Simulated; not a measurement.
# Angle-resolved view of bilayer HfBrN, part 3 of 3

Wanted: the bands by layer, the work function or ionisation potential, and valence spectra of bilayer HfBrN.

DFT, PBEsol, plane-wave PAW, default files, scalar-relativistic (the session's first sound run).

So far, gap on the k-mesh (eV): step 3 (relaxing the atoms, PBEsol) 2.03; step 4 (layer-resolved bands, DOS and potential, PBEsol) 2.03; step 5 (with spin–orbit coupling, PBEsol spin-orbit) 2.04.

## (6) With LDA

This step: DFT, LDA, plane-wave PAW, default files, scalar-relativistic.

The run is repeated with LDA on the same cell, to see how much the levels hang on the functional.

The input, input.yaml:

```yaml
crystal:
  lattice:
    - [3.5217393685, 0.0, 0.0]
    - [0.0, 4.083295421, 0.0]
    - [0.0, 0.0, 29.5098184]
  atoms:
    - { symbol: Br, position: [0.5, 0.5, 0.7396776409] }
    - { symbol: Hf, position: [0.0, 0.5, 0.6698385971] }
    - { symbol: "N", position: [0.0, 0.0, 0.6513913967] }
    - { symbol: "N", position: [0.5, 0.5, 0.6300976549] }
    - { symbol: Hf, position: [0.5, 0.0, 0.6116688078] }
    - { symbol: Br, position: [0.0, 0.0, 0.542135445] }
    - { symbol: Br, position: [0.5, 0.5, 0.457864555] }
    - { symbol: Hf, position: [0.0, 0.5, 0.3883311922] }
    - { symbol: "N", position: [0.0, 0.0, 0.3699023451] }
    - { symbol: "N", position: [0.5, 0.5, 0.3486086033] }
    - { symbol: Hf, position: [0.5, 0.0, 0.3301614029] }
    - { symbol: Br, position: [0.0, 0.0, 0.2603223591] }
kpoints:
  mp_grid: { grid: [8, 6, 1] }
scf:
  occupations: { method: fermi_dirac, width: 0.02 }
  n_extra_bands: 14
hamiltonian:
  xc: lda
  pseudopotentials: { kind: paw }
output:
  forces: true
  write_potential: true
  volumetric_format: []
  eigenstates:
    kpoints:
      - [0.5, 0.0, 0.0]
      - [0.45, 0.0, 0.0]
      - [0.4, 0.0, 0.0]
      - [0.35, 0.0, 0.0]
      - [0.3, 0.0, 0.0]
      - [0.25, 0.0, 0.0]
      # [... 28 more points ...]
      - [0.5, 0.125, 0.0]
      - [0.5, 0.0625, 0.0]
    e_range: [-8.0, 6.0]
    unfold:
      supercell_matrix: [[1, 0, 0], [0, 1, 0], [0, 0, 1]]
      layers:
        axis: 3
        edges: [0.124775, 0.359255, 0.401066, 0.598934, 0.640744, 0.875224]
```

Command:

```sh
$ dft run input.yaml --threads 4 --pin off --max-ram 14336MiB --backend cpu --events-out ev --progress --plain --runs-dir out
```

Wall time 30 s (4 threads of Intel Xeon at 2.70GHz, shared host); peak memory 1.5 GiB.

This step gave:

- free energy: -74198.9779 eV
- Fermi energy: 3.444 eV
- gap on the k-mesh: 1.983 eV
- ionisation potential, upper face: 6.262 eV
- upper vacuum level less the lowest empty level (Kohn–Sham affinity): 4.279 eV
- ionisation potential, lower face: 6.262 eV

A(k,E), total over k along the path and E. Zero: valence-band maximum.

Values in eV⁻¹, 12 rows by 16 columns, each cell a mean:
```
7.7 7.1 5.9 4.9 4.0 3.1 3.0 5.7 6.5 3.1 1.3 0.9 0.7 3.2 5.3 7.1
4.0 3.9 3.3 3.4 3.5 4.8 7.0 4.4 4.0 5.5 6.3 7.2 7.4 6.7 6.3 4.5
0.2 0.2 1.0 2.0 1.9 2.1 0.6 1.1 1.0 0.6 0.8 0.5 0.3 0.6 0.3 0.2
0.1 0.1 0.1 0.2 0.8 0.2 0.1 0.1 0.1 0.1 0.1 0.1 0.1 0.1 0.1 0.1
0.1 0.1 0.1 0.2 0.7 0.3 0.1 0.1 0.1 0.1 0.1 0.1 0.1 0.1 0.1 0.1
0.5 0.6 1.2 2.7 3.5 3.4 1.0 0.5 0.4 0.2 0.2 0.2 0.2 1.2 2.6 0.6
7.4 7.4 6.8 5.9 5.6 5.1 6.6 6.3 6.3 4.4 4.8 5.1 4.8 5.2 5.1 7.3
3.9 4.2 5.6 7.2 6.3 6.6 4.9 3.3 3.6 7.0 4.5 6.1 8.0 5.7 4.0 3.9
8.0 7.8 6.2 3.2 3.3 4.0 6.8 8.2 6.7 6.0 9.9 7.6 5.2 6.1 7.3 8.0
4.0 4.1 4.3 3.9 3.2 2.7 2.9 4.8 6.9 5.6 1.3 1.3 2.0 2.4 4.0 4.0
0.3 0.2 0.2 1.2 1.9 1.9 2.0 0.9 0.3 0.8 3.5 3.8 3.8 3.7 1.2 0.3
0.1 0.1 0.1 0.1 0.1 0.1 0.1 0.1 0.1 0.1 0.1 0.2 0.3 0.2 0.1 0.1
```
Columns: k along the path (Å⁻¹) from 0 to 3.32; rows upwards: E (eV) from -6.71 to 4.84.

Peaks of A(k,E) at the labelled points: for each region the eleven nearest the zero at most, each over 6 % of that point's highest, and the highest may be left out; weight and spread sum the levels within three half widths or 0.3 eV, so near peaks share levels. Peaks of the spectral function, the first 40 of 108 rows:

| point | weight on | E (eV) | A (1/eV) | weight near the peak | rms spread of levels (eV) |
| --- | --- | --- | --- | --- | --- |
| X | total | -4.57 | 9.284 | 4 | 0.098 |
| X | total | -4.39 | 9.311 | 4 | 0.098 |
| X | total | -3.51 | 10.01 | 4 | 0.113 |
| X | total | -3.21 | 19.88 | 6 | 0.049 |
| X | total | -2.75 | 10.41 | 4 | 0.082 |
| X | total | -2.61 | 10.15 | 4 | 0.082 |
| X | total | -1.33 | 22.86 | 8 | 0.066 |
| X | total | 3.97 | 21.61 | 8 | 0.082 |
| X | total | 4.49 | 15.62 | 4 | 0.021 |
| X | top | -4.39 | 3.304 | 0.947 | 0.07 |
| X | top | -3.51 | 2.725 | 1.053 | 0.113 |
| X | top | -3.21 | 4.982 | 1.492 | 0.049 |
| X | top | -2.77 | 3.209 | 1.004 | 0.075 |
| X | top | -1.35 | 4.878 | 2 | 0.08 |
| X | top | -1.21 | 4.665 | 2 | 0.08 |
| X | top | 3.97 | 5.316 | 1.986 | 0.083 |
| X | top | 4.49 | 3.927 | 1.012 | 0.02 |
| X | middle | -4.57 | 6.293 | 1.669 | 0.047 |
| X | middle | -3.51 | 2.138 | 0.811 | 0.112 |
| X | middle | -3.29 | 2.126 | 1.077 | 0.139 |
| X | middle | -2.61 | 4.452 | 1.404 | 0.072 |
| X | middle | -1.29 | 8.14 | 2.154 | 0.023 |
| X | middle | 3.95 | 2.963 | 1.159 | 0.083 |
| X | middle | 4.49 | 4.245 | 1.102 | 0.019 |
| Γ | total | -2.45 | 9.375 | 6 | 0.145 |
| Γ | total | -2.25 | 12.62 | 5 | 0.111 |
| Γ | total | -1.77 | 12.46 | 4 | 0.104 |
| Γ | total | -1.55 | 6.726 | 5 | 0.158 |
| Γ | total | -1.41 | 6.406 | 3 | 0.137 |
| Γ | total | -1.21 | 5.372 | 2 | 0.096 |
| Γ | total | -0.69 | 5.594 | 2 | 0.065 |
| Γ | total | -0.59 | 5.574 | 2 | 0.065 |
| Γ | total | -0.01 | 8.123 | 2 | 0.009 |
| Γ | total | 1.99 | 8.073 | 2 | 0 |
| Γ | total | 3.01 | 8.136 | 2 | 0.013 |
| Γ | top | -2.43 | 2.291 | 1.406 | 0.129 |
| Γ | top | -2.27 | 3.381 | 1.257 | 0.102 |
| Γ | top | -1.79 | 4.322 | 1.092 | 0.044 |
| Γ | top | -1.41 | 1.387 | 0.54 | 0.11 |
| Γ | top | -1.21 | 1.382 | 0.508 | 0.096 |

The planar mean, electrostatic potential oscillates, so the rows of the table below give means over windows of 1 Å about each position, cut where the curve ends. Its maxima inside the range that stand out by 2 % of the span (Å: eV): 8.6: 1.26, 12.5: 1.13, 14.8: 4.85, 17.0: 1.13, 21.0: 1.26. Its minima: 7.7: -6.01, 10.9: -10.8, 13.4: -6.03, 16.1: -6.03, 18.6: -10.8, 21.8: -6.01.

From the valence-band maximum. Planar mean, electrostatic potential against z; means over each step:

| z (Å) | planar mean, electrostatic potential (eV) |
| --- | --- |
| 0 | 6.26 |
| 1 | 6.26 |
| 2 | 6.26 |
| 3 | 6.26 |
| 4 | 6.26 |
| 5 | 6.25 |
| 6 | 6.00 |
| 7 | 0.926 |
| 8 | -3.55 |
| 9 | -1.78 |
| 10 | -9.27 |
| 11 | -10.1 |
| 12 | -3.36 |
| 13 | -2.34 |
| 14 | -1.27 |
| 15 | 3.35 |
| 16 | -4.59 |
| 17 | -0.507 |
| 18 | -7.47 |
| 19 | -10.6 |
| 20 | -6.04 |
| 21 | -0.569 |
| 22 | -3.87 |
| 23 | 4.86 |
| 24 | 6.21 |
| 25 | 6.26 |
| 26 | 6.26 |
| 27 | 6.26 |
| 28 | 6.26 |
| 29 | 6.26 |

Levels are drawn here with a half width of 0.08 eV, so heights of A(k,E) don't compare between steps with other widths.

The two runs compared:

| quantity | this run | base run | difference |
| --- | --- | --- | --- |
| ionisation potential, upper face (eV) | 6.2616 | 6.031 | 0.231 |
| upper vacuum level less the lowest empty level (Kohn–Sham affinity) (eV) | 4.2787 | 4.0007 | 0.278 |
| gap on the k-mesh (eV) | 1.9829 | 2.0303 | -0.0474 |

One result that differs is the upper vacuum level less the lowest empty level (Kohn–Sham affinity), 4.28 eV against 4.00 eV.

## (7) Maps in the surface zone

This step: DFT, PBEsol, plane-wave PAW, default files, scalar-relativistic.

Analysers record intensity over the zone at fixed energy, so the same weights are taken on a square grid of wave vectors.

input.yaml: that of step 6 with these lines changed.

```diff
@@ -24,3 +24,3 @@
 hamiltonian:
-  xc: lda
+  xc: pbesol
   pseudopotentials: { kind: paw }
@@ -32,12 +32,12 @@
     kpoints:
-      - [0.5, 0.0, 0.0]
-      - [0.45, 0.0, 0.0]
-      - [0.4, 0.0, 0.0]
-      - [0.35, 0.0, 0.0]
-      - [0.3, 0.0, 0.0]
-      - [0.25, 0.0, 0.0]
-      # [... 28 more points ...]
-      - [0.5, 0.125, 0.0]
-      - [0.5, 0.0625, 0.0]
-    e_range: [-8.0, 6.0]
+      - [0.3868106, 0.2890349, 0.0]
+      - [0.4481295, 0.2890349, 0.0]
+      - [-0.4905516, 0.2890349, 0.0]
+      - [-0.4292326, 0.2890349, 0.0]
+      - [-0.3679137, 0.2890349, 0.0]
+      - [-0.3065947, 0.2890349, 0.0]
+      # [... 113 more points ...]
+      - [-0.0613189, 0.0, 0.0]
+      - [0.0, 0.0, 0.0]
+    e_range: [-3.0, 1.5]
     unfold:
```

Run time: 61 s. Hardware: 4 threads; peak memory 2.6 GiB; 4 min of CPU time.

This step gave:

- free energy: -74872.4491 eV
- Fermi energy: 3.695 eV
- gap on the k-mesh: 2.030 eV
- ionisation potential, upper face: 6.031 eV
- upper vacuum level less the lowest empty level (Kohn–Sham affinity): 4.001 eV
- ionisation potential, lower face: 6.031 eV

A(k, E = -0.30 eV), top over kx and ky. Zero: valence-band maximum; centre [0, 0, 0]; axes [1, 0, 0], [0, 1, 0].

Ten even steps from '_' (0.014 eV⁻¹) to '@' (0.991 eV⁻¹):
```
__________________________________________
__________________________________________
__________________________________________
__________________________________________
__________________________________________
__________________________________________
__________________________________________
....__....______________________....__....
______________..::**@@**::..______________
________________==%%--%%==________________
________________--++::++--________________
________________==%%--%%==________________
______________..::**@@**::..______________
....__....______________________....__....
__________________________________________
__________________________________________
__________________________________________
__________________________________________
__________________________________________
__________________________________________
__________________________________________
```
Columns: kx (Å⁻¹) from -1.09 to 1.09; rows upwards: ky (Å⁻¹) from -1.09 to 1.09.

A(k, E = -0.80 eV), top over kx and ky. Zero: valence-band maximum; centre [0, 0, 0]; axes [1, 0, 0], [0, 1, 0].

Ten even steps from '0' (0.03 eV⁻¹) to '9' (3.50 eV⁻¹):
```
443431000000000134344
000000000000000000000
000000000000000000000
000000000000000000000
000000000000000000000
000000000000000000000
553541000000000145355
139211455555554112931
452533210030012335254
000001220343022100000
000000040525040000000
000001220343022100000
452533210030012335254
139211455555554112931
553541000000000145355
000000000000000000000
000000000000000000000
000000000000000000000
000000000000000000000
000000000000000000000
443431000000000134344
```
Columns: kx (Å⁻¹) from -1.09 to 1.09; rows upwards: ky (Å⁻¹) from -1.09 to 1.09.

Levels are drawn here with a half width of 0.08 eV, so heights of A(k,E) don't compare between steps with other widths.

In the map at -0.30 eV the intensity peaks 0.22 Å⁻¹ from the map's centre (the map runs past the first zone), and 5 % of the points pass 30 % of that peak; the grid step of 0.11 Å⁻¹ is coarse against sharp contours.

## (8) Results

| Quantity | Value |
| --- | --- |
| ionisation potential | 6.03 eV |
| electron affinity (Kohn–Sham) | 4.00 eV |

What this shows: The valence top of bilayer HfBrN lies 6.03 eV below the vacuum and the lowest empty level 4.00 eV without spin–orbit coupling (6.02 and 3.98 eV with it). The gap on the path is direct at Γ; with spin–orbit coupling it is direct at Γ, 2.04 eV. At 21.2 eV the valence spectrum has its highest listed peaks within 9.65 eV at 1.8 eV (Br 4p) and 3.7 eV (mixed, Hf 5d leading). At 1486.7 eV the valence spectrum has its highest listed peak within 13 eV at 11.1 eV (Hf 4f). The shell named is the one with most of the intensity, cross sections included, not always the one with most states there. In the main run, from 1486.7 eV towards hard X-rays the Br 4s share grows by 11 points, as its cross section falls more slowly with photon energy than those of the shells it gains on. With spin-orbit coupling on, the ionisation potential stays within 0.02 eV. With LDA, the ionisation potential moves from 6.03 to 6.26 eV. Semilocal functionals put filled localised shells such as Hf 4f too near the top of the filled states. The affinity uses the Kohn–Sham gap, which is too small, so the true affinity is lower and the true ionisation potential usually higher.

[Logs are printed without paths, hosts, clocks, repeated set-up lines and the standing remarks that a program may print on its own settings, such as how far it seeks lower states.]

[Hosts, paths, dates, database ids (printed as entryN), source tags and the programs' standing remarks are cut or masked in the printed files.]

[Maps of the electrostatic potential energy from the program leave out the sawtooth potential of an applied field or a dipole correction, so their vacuum need not be flat; work functions include it.]
